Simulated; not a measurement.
# Charge state +1 of Y_Sn in SnO2 (P4_2/mnm)

How does the lattice of SnO2 (P4_2/mnm) respond to Y_Sn at charge +1, and which states lie at the filling edge? The model is a cell of 72 host atoms with 1 Sn taken out and 1 Y put in.

Program: an electronic-structure code. Level of theory: plane-wave PAW DFT, r2SCAN; relaxation and single points of a defect supercell at fixed charge in a uniform background. Results are calculated unless marked as measured.

### 1. The structure

The cell holds 72 atoms: 23 Sn, 48 O and 1 Y. Cell: a = 9.516 Å, b = 9.516 Å, c = 9.602 Å, α = 90.0°, β = 90.0°, γ = 90.0°. It derives from SnO2 (space group P4_2/mnm). Nearest the centre at fractional (0.500, 0.500, 0.667): Y68 at 0.00 Å, O71 at 2.06 Å, O18 at 2.06 Å, O28 at 2.07 Å, O45 at 2.07 Å, O34 at 2.07 Å, O51 at 2.07 Å, Sn62 at 3.20 Å. The cell carries charge +1.

As a file:

```xyz
72
Lattice="9.5155 0.0000 0.0000 0.0000 9.5155 0.0000 0.0000 0.0000 9.6020" Properties=species:S:1:pos:R:3 pbc="T T T"
Sn    2.3789    2.3789    1.6003
Sn    0.0000    0.0000    0.0000
O     0.9233    3.8345    1.6003
O     3.8345    0.9233    1.6003
O     1.4556    1.4556    0.0000
O     3.3022    3.3022    0.0000
Sn    2.3789    2.3789    4.8010
Sn    0.0000    0.0000    3.2007
O     0.9233    3.8345    4.8010
O     3.8345    0.9233    4.8010
O     1.4556    1.4556    3.2007
O     3.3022    3.3022    3.2007
Sn    2.3789    2.3789    8.0017
Sn    0.0000    0.0000    6.4014
O     0.9233    3.8345    8.0017
O     3.8345    0.9233    8.0017
O     1.4556    1.4556    6.4014
O     3.3022    3.3022    6.4014
Sn    2.3789    7.1366    1.6003
Sn    0.0000    4.7578    0.0000
O     0.9233    8.5922    1.6003
O     3.8345    5.6810    1.6003
O     1.4556    6.2134    0.0000
O     3.3022    8.0599    0.0000
Sn    2.3789    7.1366    4.8010
Sn    0.0000    4.7578    3.2007
O     0.9233    8.5922    4.8010
O     3.8345    5.6810    4.8010
O     1.4556    6.2134    3.2007
O     3.3022    8.0599    3.2007
Sn    2.3789    7.1366    8.0017
Sn    0.0000    4.7578    6.4014
O     0.9233    8.5922    8.0017
O     3.8345    5.6810    8.0017
O     1.4556    6.2134    6.4014
O     3.3022    8.0599    6.4014
Sn    7.1366    2.3789    1.6003
Sn    4.7578    0.0000    0.0000
O     5.6810    3.8345    1.6003
O     8.5922    0.9233    1.6003
O     6.2134    1.4556    0.0000
O     8.0599    3.3022    0.0000
Sn    7.1366    2.3789    4.8010
Sn    4.7578    0.0000    3.2007
O     5.6810    3.8345    4.8010
O     8.5922    0.9233    4.8010
O     6.2134    1.4556    3.2007
O     8.0599    3.3022    3.2007
Sn    7.1366    2.3789    8.0017
Sn    4.7578    0.0000    6.4014
O     5.6810    3.8345    8.0017
O     8.5922    0.9233    8.0017
O     6.2134    1.4556    6.4014
O     8.0599    3.3022    6.4014
Sn    7.1366    7.1366    1.6003
Sn    4.7578    4.7578    0.0000
O     5.6810    8.5922    1.6003
O     8.5922    5.6810    1.6003
O     6.2134    6.2134    0.0000
O     8.0599    8.0599    0.0000
Sn    7.1366    7.1366    4.8010
Sn    4.7578    4.7578    3.2007
O     5.6810    8.5922    4.8010
O     8.5922    5.6810    4.8010
O     6.2134    6.2134    3.2007
O     8.0599    8.0599    3.2007
Sn    7.1366    7.1366    8.0017
Y     4.7578    4.7578    6.4014
O     5.6810    8.5922    8.0017
O     8.5922    5.6810    8.0017
O     6.2134    6.2134    6.4014
O     8.0599    8.0599    6.4014
```

Screening for the image-charge correction: ε∞ = (4.60, 4.60, 4.91), ε0 = (13.48, 13.48, 10.42), from a response run on this crystal (DFPT, PBEsol) at that run's own cell.

The cell's shortest repeat is 9.5 Å.

### 2. Geometry, r2SCAN

Each atom starts 0.05 Å or so off its site in a random direction: a symmetric start keeps its symmetry, and would miss off-centre moves and Jahn–Teller distortions. Forces are taken at one point at (¼, ¼, ¼). The cell holds 1 electron fewer than the neutral one, with a uniform background that keeps it neutral on the whole.

Contents of qp1.relax/input.yaml:

```yaml
crystal:
  lattice:
    - [4.75775154, 0.0, 0.0]
    - [0.0, 4.75775154, 0.0]
    - [0.0, 0.0, 3.20068146]
  atoms:
    - { symbol: Sn, position: [0.5, 0.5, 0.5] }
    - { symbol: Sn, position: [0.0, 0.0, 0.0] }
    - { symbol: O, position: [0.19405723, 0.80594277, 0.5] }
    - { symbol: O, position: [0.80594277, 0.19405723, 0.5] }
    - { symbol: O, position: [0.30594277, 0.30594277, 0.0] }
    - { symbol: O, position: [0.69405723, 0.69405723, 0.0] }
  supercell: [2, 2, 3]
  defects: [{ substitution: { at: 67, symbol: "Y" } }]
total_charge: 1
basis:
  ecutwfc: 500
  xc_grid: 2
hamiltonian:
  xc: r2scan
  pseudopotentials: { kind: paw, paw: { folder: soft_1 } }
kpoints:
  mp_grid: { grid: [1, 1, 1], shift: [0.25, 0.25, 0.25] }
scf:
  occupations: { method: fixed }
  max_iter: 80
output:
  forces: true
  charged_corrections: { epsilon: [4.6, 4.6, 4.91], static_epsilon: [13.48, 13.48, 10.42] }
relax:
  f_tol: 0.02
  max_steps: 80
  random_displacement: { amplitude: 0.05, seed: 6727 }
checkpoint:
  write: "../qp1.relax.run"
  compress: false
  write_wavefunctions: true
  write_every: 100000
```

On the command line:

```console
dft run input.yaml --threads 4 --pin off --max-ram 15073MiB --backend cpu --events-out ev --progress --plain --runs-dir out
```

Numbers of over 12 decimals in the logs are rounded to 6 here.

What it wrote:

```text
[... repeated set-up lines and file paths are left out, and long positions are rounded to six places ...]
Engine: dft, aarch64-unknown-linux-gnu
Pseudopotentials: kind: paw
Pseudopotential: Sn, paw, valence charge 14, recommended cutoff 500 eV (meta_gga), soft_1/Sn.paw
Pseudopotential: O, paw, valence charge 6, recommended cutoff 500 eV (meta_gga), soft_1/O.paw
Pseudopotential: Y, paw, valence charge 11, recommended cutoff 500 eV (meta_gga), soft_1/Y.paw
Functional definition: r2SCAN
  parameter k0 = 0.174
  parameter k1 = 0.065
  parameter a1 = 4.9479
  exchange = r2scan_x(k0 = k0, k1 = k1, a1 = a1)
  correlation = r2scan_c
Crystal: 72 atoms, lattice volume = 869.415 Å³
Basis set: ecut = 500 eV, 22119 PW (Γ), exchange–correlation on 144×144×144 points (8 copies of the dense FFT grid, shifted against one another)
Bands: 382, of which v1, the nominal top of the filled ones, is band 310 counted from 1 (309 counted from 0)
Symmetry: 1 space group operations
k-points: 1
Non-local potential: Sn, projectors of the file, l = 0: 2, l = 1: 2, l = 2: 2, l = 3: 1
Non-local potential: O, projectors of the file, l = 0: 2, l = 1: 2, l = 2: 1
Non-local potential: Y, projectors of the file, l = 0: 3, l = 1: 2, l = 2: 2, l = 3: 1
PAW form: soft (Blöchl's): semilocal exchange-correlation on the pseudo side does not see the compensation charge
PAW frozen core: Sn, regenerated for the run's functional (the file was generated under x = pbe(κ = 0.804, μ = 0.219515), c = pbe(β = 0.066725))
PAW frozen core: O, regenerated for the run's functional (the file was generated under x = pbe(κ = 0.804, μ = 0.219515), c = pbe(β = 0.066725))
PAW frozen core: Y, regenerated for the run's functional (the file was generated under x = pbe(κ = 0.804, μ = 0.219515), c = pbe(β = 0.066725))
PAW one-centre angular grid: Sn, 590 points (default); XC on 160 Gauss nodes
PAW one-centre angular grid: O, 302 points (default); XC on 160 Gauss nodes
PAW one-centre angular grid: Y, 590 points (default); XC on 160 Gauss nodes
Initial density: superposition of atomic densities (chi_scale 0.1, normalization cell, long waves kept (reshape's long-wave potential 0.09 eV rms))
Initial wavefunctions: pseudopotential atomic-orbital guess
Functional: x = r2scan, c = r2scan; τ floored in thin density (d = 2e-4 eV/Å³)
SCF iter   1: F=—  HF=-170067.635260 eV  |F-HF|=—  |Δ(HF+E_count)|=         —  Δρ=8.50e-2  dr2=6.35e1  dr2_τ=6.36e0  ethr=3.10e-3  ⟨swp⟩=4.0  Hψ=1212  notcnv=0  defer=70
preconditioner: auto → Resta (q_TF=auto, 2.579 Å⁻¹)  ε∞=3.3  [insulator: Δε(μ)=0.234 eV  Ē_g=20.825 eV  n_scr=250 (ndim 8)  ℏωp=31.3 eV  f_vac=0.000  ε∞_Penn≈3.3]
SCF iter   2: F=—  HF=-170058.895231 eV  |F-HF|=—  |Δ(HF+E_count)|=    8.74e0  Δρ=4.60e-2  dr2=1.25e1  dr2_τ=1.13e0  ethr=3.10e-3  ⟨swp⟩=3.0  Hψ=727  notcnv=0  defer=67
SCF iter   3: F=—  HF=-170060.647550 eV  |F-HF|=—  |Δ(HF+E_count)|=    1.75e0  Δρ=3.08e-2  dr2=9.87e0  dr2_τ=7.13e-1  ethr=2.02e-3  ⟨swp⟩=2.0  Hψ=504  notcnv=0  defer=70
SCF iter   4: F=—  HF=-170059.639250 eV  |F-HF|=—  |Δ(HF+E_count)|=    1.01e0  Δρ=1.14e-2  dr2=1.32e0  dr2_τ=8.53e-2  ethr=1.59e-3  ⟨swp⟩=2.0  Hψ=562  notcnv=0  defer=70
SCF iter   5: F=—  HF=-170059.900120 eV  |F-HF|=—  |Δ(HF+E_count)|=   2.61e-1  Δρ=2.21e-2  dr2=5.83e0  dr2_τ=2.84e-1  ethr=2.12e-4  ⟨swp⟩=3.0  Hψ=488  notcnv=0  defer=70  recentre
SCF iter   6: F=—  HF=-170059.660142 eV  |F-HF|=—  |Δ(HF+E_count)|=   2.40e-1  Δρ=6.43e-3  dr2=4.56e-1  dr2_τ=1.97e-2  ethr=2.12e-4  ⟨swp⟩=2.0  Hψ=463  notcnv=0  defer=70
SCF iter   7: F=—  HF=-170059.629069 eV  |F-HF|=—  |Δ(HF+E_count)|=   3.11e-2  Δρ=2.98e-3  dr2=8.77e-2  dr2_τ=6.16e-3  ethr=7.36e-5  ⟨swp⟩=2.0  Hψ=417  notcnv=0  defer=70
SCF iter   8: F=—  HF=-170059.628268 eV  |F-HF|=—  |Δ(HF+E_count)|=   8.01e-4  Δρ=1.46e-3  dr2=2.19e-2  dr2_τ=1.41e-3  ethr=1.42e-5  ⟨swp⟩=2.0  Hψ=461  notcnv=0  defer=70
SCF iter   9: F=—  HF=-170059.628234 eV  |F-HF|=—  |Δ(HF+E_count)|=   3.40e-5  Δρ=9.16e-4  dr2=9.42e-3  dr2_τ=6.77e-4  ethr=3.53e-6  ⟨swp⟩=2.0  Hψ=462  notcnv=0  defer=70
SCF iter  10: F=—  HF=-170059.628914 eV  |F-HF|=—  |Δ(HF+E_count)|=   6.79e-4  Δρ=4.18e-4  dr2=2.13e-3  dr2_τ=6.28e-5  ethr=1.52e-6  ⟨swp⟩=2.0  Hψ=319  notcnv=0  defer=67
SCF iter  11: F=—  HF=-170059.628991 eV  |F-HF|=—  |Δ(HF+E_count)|=   7.71e-5  Δρ=3.51e-4  dr2=1.42e-3  dr2_τ=9.19e-5  ethr=3.43e-7  ⟨swp⟩=2.0  Hψ=461  notcnv=0  defer=69
SCF iter  12: F=—  HF=-170059.628901 eV  |F-HF|=—  |Δ(HF+E_count)|=   8.98e-5  Δρ=9.46e-5  dr2=6.72e-5  dr2_τ=5.41e-6  ethr=2.30e-7  ⟨swp⟩=2.0  Hψ=459  notcnv=0  defer=69
SCF iter  13: F=—  HF=-170059.628906 eV  |F-HF|=—  |Δ(HF+E_count)|=   4.81e-6  Δρ=4.15e-5  dr2=1.33e-5  dr2_τ=1.42e-6  ethr=1.08e-8  ⟨swp⟩=2.0  Hψ=461  notcnv=0  defer=69
SCF iter  14: F=—  HF=-170059.628909 eV  |F-HF|=—  |Δ(HF+E_count)|=   3.13e-6  Δρ=4.06e-5  dr2=1.59e-5  dr2_τ=1.21e-6  ethr=1.61e-9  ⟨swp⟩=4.0  Hψ=1105  notcnv=0
SCF iter  15: F=-170059.628908 eV  HF=-170059.628908 eV  |F-HF|=6.43e-7  |Δ(HF+E_count)|=   4.06e-7  Δρ=1.19e-5  dr2=1.27e-6  dr2_τ=9.87e-8  ethr=1.61e-9  ⟨swp⟩=2.0  Hψ=1135  notcnv=0
SCF 1 converged in 15 iterations: F = -170059.628908 eV  dr2 = 1.27e-6
  greatest PAW one-centre occupation: 0.997 electrons in one spin orbital (limit 2), on the Y atom at site 67 (counted from 0), in its partial waves of l = 0
relax step   1: F+E_penalty+E_count = -170059.62890773 eV  Δ(F+E_penalty+E_count) = +0.000e0 eV  max|allowed force component| = 4.260e0 eV/Å  Δτ_max = 0.0000 Å  (15 SCF iters, dr2 threshold 1.00e-5 eV, accepted)
[... the SCF cycles and remarks between the steps are left out from here to the last step ...]
relax step   2: F+E_penalty+E_count = -170062.51600131 eV  Δ(F+E_penalty+E_count) = -2.887e0 eV  max|allowed force component| = 9.269e-1 eV/Å  Δτ_max = 0.1964 Å  (9 SCF iters, dr2 threshold 1.00e-4 eV, accepted)
relax step   3: F+E_penalty+E_count = -170062.82400495 eV  Δ(F+E_penalty+E_count) = -3.080e-1 eV  max|allowed force component| = 5.233e-2 eV/Å  Δτ_max = 0.0767 Å  (8 SCF iters, dr2 threshold 5.37e-5 eV, accepted)
SCF iter   1: F=—  HF=-170062.821016 eV  |F-HF|=—  |Δ(HF+E_count)|=         —  Δρ=1.04e-3  dr2=7.03e-3  dr2_τ=4.84e-2  ethr=1.15e-5  ⟨swp⟩=5.0  Hψ=875  notcnv=0  defer=70
SCF iter   2: F=—  HF=-170062.826347 eV  |F-HF|=—  |Δ(HF+E_count)|=   5.33e-3  Δρ=7.64e-4  dr2=5.38e-3  dr2_τ=4.44e-4  ethr=1.13e-6  ⟨swp⟩=2.0  Hψ=726  notcnv=0  defer=70
SCF iter   3: F=—  HF=-170062.825940 eV  |F-HF|=—  |Δ(HF+E_count)|=   4.07e-4  Δρ=3.99e-4  dr2=1.29e-3  dr2_τ=1.01e-4  ethr=8.68e-7  ⟨swp⟩=2.0  Hψ=460  notcnv=0  defer=70
SCF iter   4: F=—  HF=-170062.825903 eV  |F-HF|=—  |Δ(HF+E_count)|=   3.71e-5  Δρ=1.86e-4  dr2=2.38e-4  dr2_τ=1.90e-5  ethr=2.08e-7  ⟨swp⟩=3.0  Hψ=515  notcnv=0  defer=67
SCF iter   5: F=—  HF=-170062.825942 eV  |F-HF|=—  |Δ(HF+E_count)|=   3.90e-5  Δρ=1.12e-4  dr2=1.36e-4  dr2_τ=1.01e-5  ethr=3.83e-8  ⟨swp⟩=2.0  Hψ=508  notcnv=0  defer=67
SCF iter   6: F=—  HF=-170062.825919 eV  |F-HF|=—  |Δ(HF+E_count)|=   2.32e-5  Δρ=4.62e-5  dr2=2.02e-5  dr2_τ=2.11e-6  ethr=2.19e-8  ⟨swp⟩=2.0  Hψ=459  notcnv=0  defer=67
SCF iter   7: F=—  HF=-170062.827056 eV  |F-HF|=—  |Δ(HF+E_count)|=   1.14e-3  Δρ=1.82e-5  dr2=1.80e-6  dr2_τ=1.79e-7  ethr=3.25e-9  ⟨swp⟩=2.0  Hψ=338  notcnv=0  defer=67
SCF iter   8: F=—  HF=-170062.827057 eV  |F-HF|=—  |Δ(HF+E_count)|=   7.72e-7  Δρ=9.81e-6  dr2=8.35e-7  dr2_τ=8.40e-8  ethr=2.91e-10  ⟨swp⟩=2.0  Hψ=561  notcnv=0  defer=67
SCF iter   9: F=-170062.827057 eV  HF=-170062.827057 eV  |F-HF|=4.22e-8  |Δ(HF+E_count)|=   7.59e-8  Δρ=3.70e-6  dr2=7.74e-8  dr2_τ=9.71e-9  ethr=1.61e-11  ⟨swp⟩=3.0  Hψ=1287  notcnv=0
SCF 4 converged in 9 iterations: F = -170062.827057 eV  dr2 = 7.74e-8
relax step   4: F+E_penalty+E_count = -170062.82705722 eV  Δ(F+E_penalty+E_count) = -3.052e-3 eV  max|allowed force component| = 1.039e-2 eV/Å  Δτ_max = 0.0127 Å  (9 SCF iters, accepted)
NSCF: frozen V_eff on 1 k-points
the band table was solved once a step of the walk had ended and its energy, with any forces and stress, was formed, with the checks that follow a solve (1658 applications of the Hamiltonian). They found nothing against the state; [...]
iter 1 solved again at ethr=1.25e-11 eV; its pass at ethr=3.10e-3 eV (dr2=7.74e-8 eV) is discarded
SCF iter   1: F=—  HF=-170062.827057 eV  |F-HF|=—  |Δ(HF+E_count)|=         —  Δρ=3.70e-6  dr2=7.76e-8  dr2_τ=9.73e-9  ethr=1.25e-11  ⟨swp⟩=1.0  Hψ=1062  notcnv=0
SCF iter   2: F=-170062.827057 eV  HF=-170062.827057 eV  |F-HF|=1.16e-10  |Δ(HF+E_count)|=   5.06e-8  Δρ=2.45e-6  dr2=4.40e-8  dr2_τ=3.98e-9  ethr=1.25e-11  ⟨swp⟩=4.0  Hψ=943  notcnv=0
SCF 5 converged in 2 iterations: F = -170062.827057 eV  dr2 = 4.40e-8
NSCF: frozen V_eff on 1 k-points
the band table was solved once a step of the walk had ended and its energy, with any forces and stress, was formed, with the checks that follow a solve (1211 applications of the Hamiltonian). They found nothing against the state; [...]
SCF converged after 2 iterations
Free energy (F): -170062.827057 eV
Harris-Foulkes:  -170062.827057 eV  (|F-HF|=1.16e-10)
Internal energy: -170062.827057 eV  (E = F + TS)
E sigma→0 (E₀):  -170062.827057 eV
Fermi energy:    8.448704 eV
--- Per-component energies (eV) ---
  E_band       = -1950.505451
  E_kinetic    = 12398.602178
  E_local      = -38092.542953  (includes V_loc(G=0)·N_el)
  E_nonlocal   = 5855.499286
  E_hartree    = 17268.470583
  E_xc         = -6207.879967
  E_vxc        = -7048.726759  (∫ρ·V_xc dr)
  E_paw        = -111953.044561  (= ΣΔE_a)
  E_vpaw       = -10041.093412  (= ΣTr[D̂ρ^β])
  E_aug_tail   = 0.014880  (compensation charges beyond the density's cutoff)
  E_vtau       = 440.798270  (kinetic-family band-sum trace: ∫τ·v_τ [+ j·A + Jᵃ·Aᵃ] dr)
  E_ewald      = -49347.171765
  E_core_change = 15.225261  (= ΣΔE_core)
  E_smearing   = -0.000000  (= −TS)
  E_closure    = 0.000000  (closes the sum)
  E_deformation_potential = 17.761187  (in the stress; not in F)
  Σ components = -170062.827057   (vs F -170062.827057, Δ=0.00e0)
--- Forces (eV/Å), atoms counted from 1 ---
  atom   1  Sn     0.00372219     0.00725726     0.00036780
  atom   2  Sn    -0.00074941     0.00215944    -0.00257053
  [... 15 atoms left out ...]
  atom  18  O     -0.00227920    -0.00496345    -0.00628710
  [... 9 atoms left out ...]
  atom  28  O      0.00308631    -0.01012741    -0.00217196
  [... 5 atoms left out ...]
  atom  34  O      0.00922402     0.00158679     0.00109574
  [... 10 atoms left out ...]
  atom  45  O     -0.01040209    -0.00117143    -0.00124005
  [... 5 atoms left out ...]
  atom  51  O     -0.00147961     0.01014000     0.00070059
  [... 1 atom left out ...]
  atom  53  O      0.00003740    -0.00342220    -0.00227270
  [... 2 atoms left out ...]
  atom  56  Sn    -0.00064495    -0.00320760    -0.00275834
  [... 5 atoms left out ...]
  atom  62  Sn    -0.00051089     0.00285959     0.00189992
  [... 5 atoms left out ...]
  atom  68  Y     -0.00035676     0.00131303    -0.00052469
  [... 2 atoms left out ...]
  atom  71  O      0.00403907     0.00449498     0.00329436
  [... 1 atom left out ...]
  max |Σ_I F_I| component: 1.09e-3 eV/Å
--- Charged-cell corrections in eV (Makov–Payne, q = +1.000 e, ε = [13.480, 13.480, 10.420]) ---
  F (periodic)     = -170062.827057  (uncorrected; the corrections below are reported, never added to it)
  E_corr1          = +0.171879  (monopole, q²α_M/2ε̄L, of the cell on which ε is isotropic)
  F Makov-Payne    = -170062.655178  (F + E_corr1; no measured alignment; for a localised charge, not one spread in a band: unchecked)
  no potential alignment in this run, which stands beside a crystal: run the host's input off dft write-host-input, and read the two finished runs by dft place-levels (neither reads a slab, a wire or a sheet, whose cell leaves a vacuum)
--- Band table (eV) ---
  k-point 0: bands = ["-31.3773", "-12.7264", "-12.7110", "-12.6636", [... 374 left out ...] "20.7263", "20.8084", "20.8519", "20.9298"]
--- Relaxed structure (4 steps of the walk, 4 accepted, 0 SCFs on fresh bases) ---
  F+E_penalty+E_count = -170062.82705722 eV   max|allowed force component| = 1.039e-2 eV/Å
  atoms:
    - { symbol: Sn, position: [0.250558, 0.250561, 0.167092] }
    - { symbol: Sn, position: [0.000224, 0.000270, 0.000824] }
    [... 15 atoms left out ...]
    - { symbol: O, position: [0.338332, 0.338429, 0.667185] }
    [... 9 atoms left out ...]
    - { symbol: O, position: [0.398108, 0.602049, 0.485779] }
    [... 5 atoms left out ...]
    - { symbol: O, position: [0.398496, 0.602418, 0.848250] }
    [... 10 atoms left out ...]
    - { symbol: O, position: [0.602085, 0.398189, 0.485719] }
    [... 5 atoms left out ...]
    - { symbol: O, position: [0.602442, 0.398563, 0.848326] }
    [... 1 atom left out ...]
    - { symbol: O, position: [0.651793, 0.155254, 0.667003] }
    [... 2 atoms left out ...]
    - { symbol: Sn, position: [0.500282, 0.500379, 0.002686] }
    [... 5 atoms left out ...]
    - { symbol: Sn, position: [0.500263, 0.500311, 0.331353] }
    [... 5 atoms left out ...]
    - { symbol: Y, position: [0.500355, 0.500274, 0.667016] }
    [... 2 atoms left out ...]
    - { symbol: O, position: [0.662224, 0.662283, 0.666841] }
    [... 1 atom left out ...]
```

Elapsed: 3 min, on 4 threads of Arm Neoverse V1, shared host; peak memory 2.8 GiB.

Step by step:

```csv
step,energy less that of the first step (eV),largest force component (eV/Å)
1,0.0000,4.2596
2,-2.8871,0.9269
3,-3.1951,0.0523
4,-3.1981,0.0104
```

The atoms that moved most (Å, from the sites as typed, ahead of the random displacement, the mean shift of all atoms taken out):

```csv
atom,dx,dy,dz,length
O51,0.049,-0.045,0.141,0.156
O45,0.045,-0.049,-0.140,0.155
O28,-0.049,0.045,-0.140,0.155
O34,-0.045,0.048,0.140,0.155
O71,0.085,0.085,-0.002,0.121
O18,-0.085,-0.085,0.002,0.121
O23,-0.041,0.026,0.017,0.052
O41,0.026,-0.041,0.017,0.051
```

The largest force component ends at 0.0104 eV/Å, within the tolerance of 0.02 eV/Å. The energy fell by 3.20 eV, counted from the randomly displaced start.

Neighbours of Y68 at the end:

```csv
atom,distance (Å)
O18,2.179
O71,2.179
O45,2.216
O51,2.216
O34,2.216
O28,2.217
Sn62,3.223
Sn56,3.223
```

(Part 1 of 2 ends here.)

[Logs are printed without paths, hosts, clocks, repeated set-up lines and the standing remarks that a program may print on its own settings, such as how far it seeks lower states.]

[Hosts, paths, dates, database ids (printed as entryN), source tags and the programs' standing remarks are cut or masked in the printed files.]

[A defect's name tells the site on which it was built; relaxed atoms can leave that site.]

[For some hosts the program warned that the k-mesh of the response run may be too coarse for force constants and the static dielectric constant; such warnings are not shown here.]
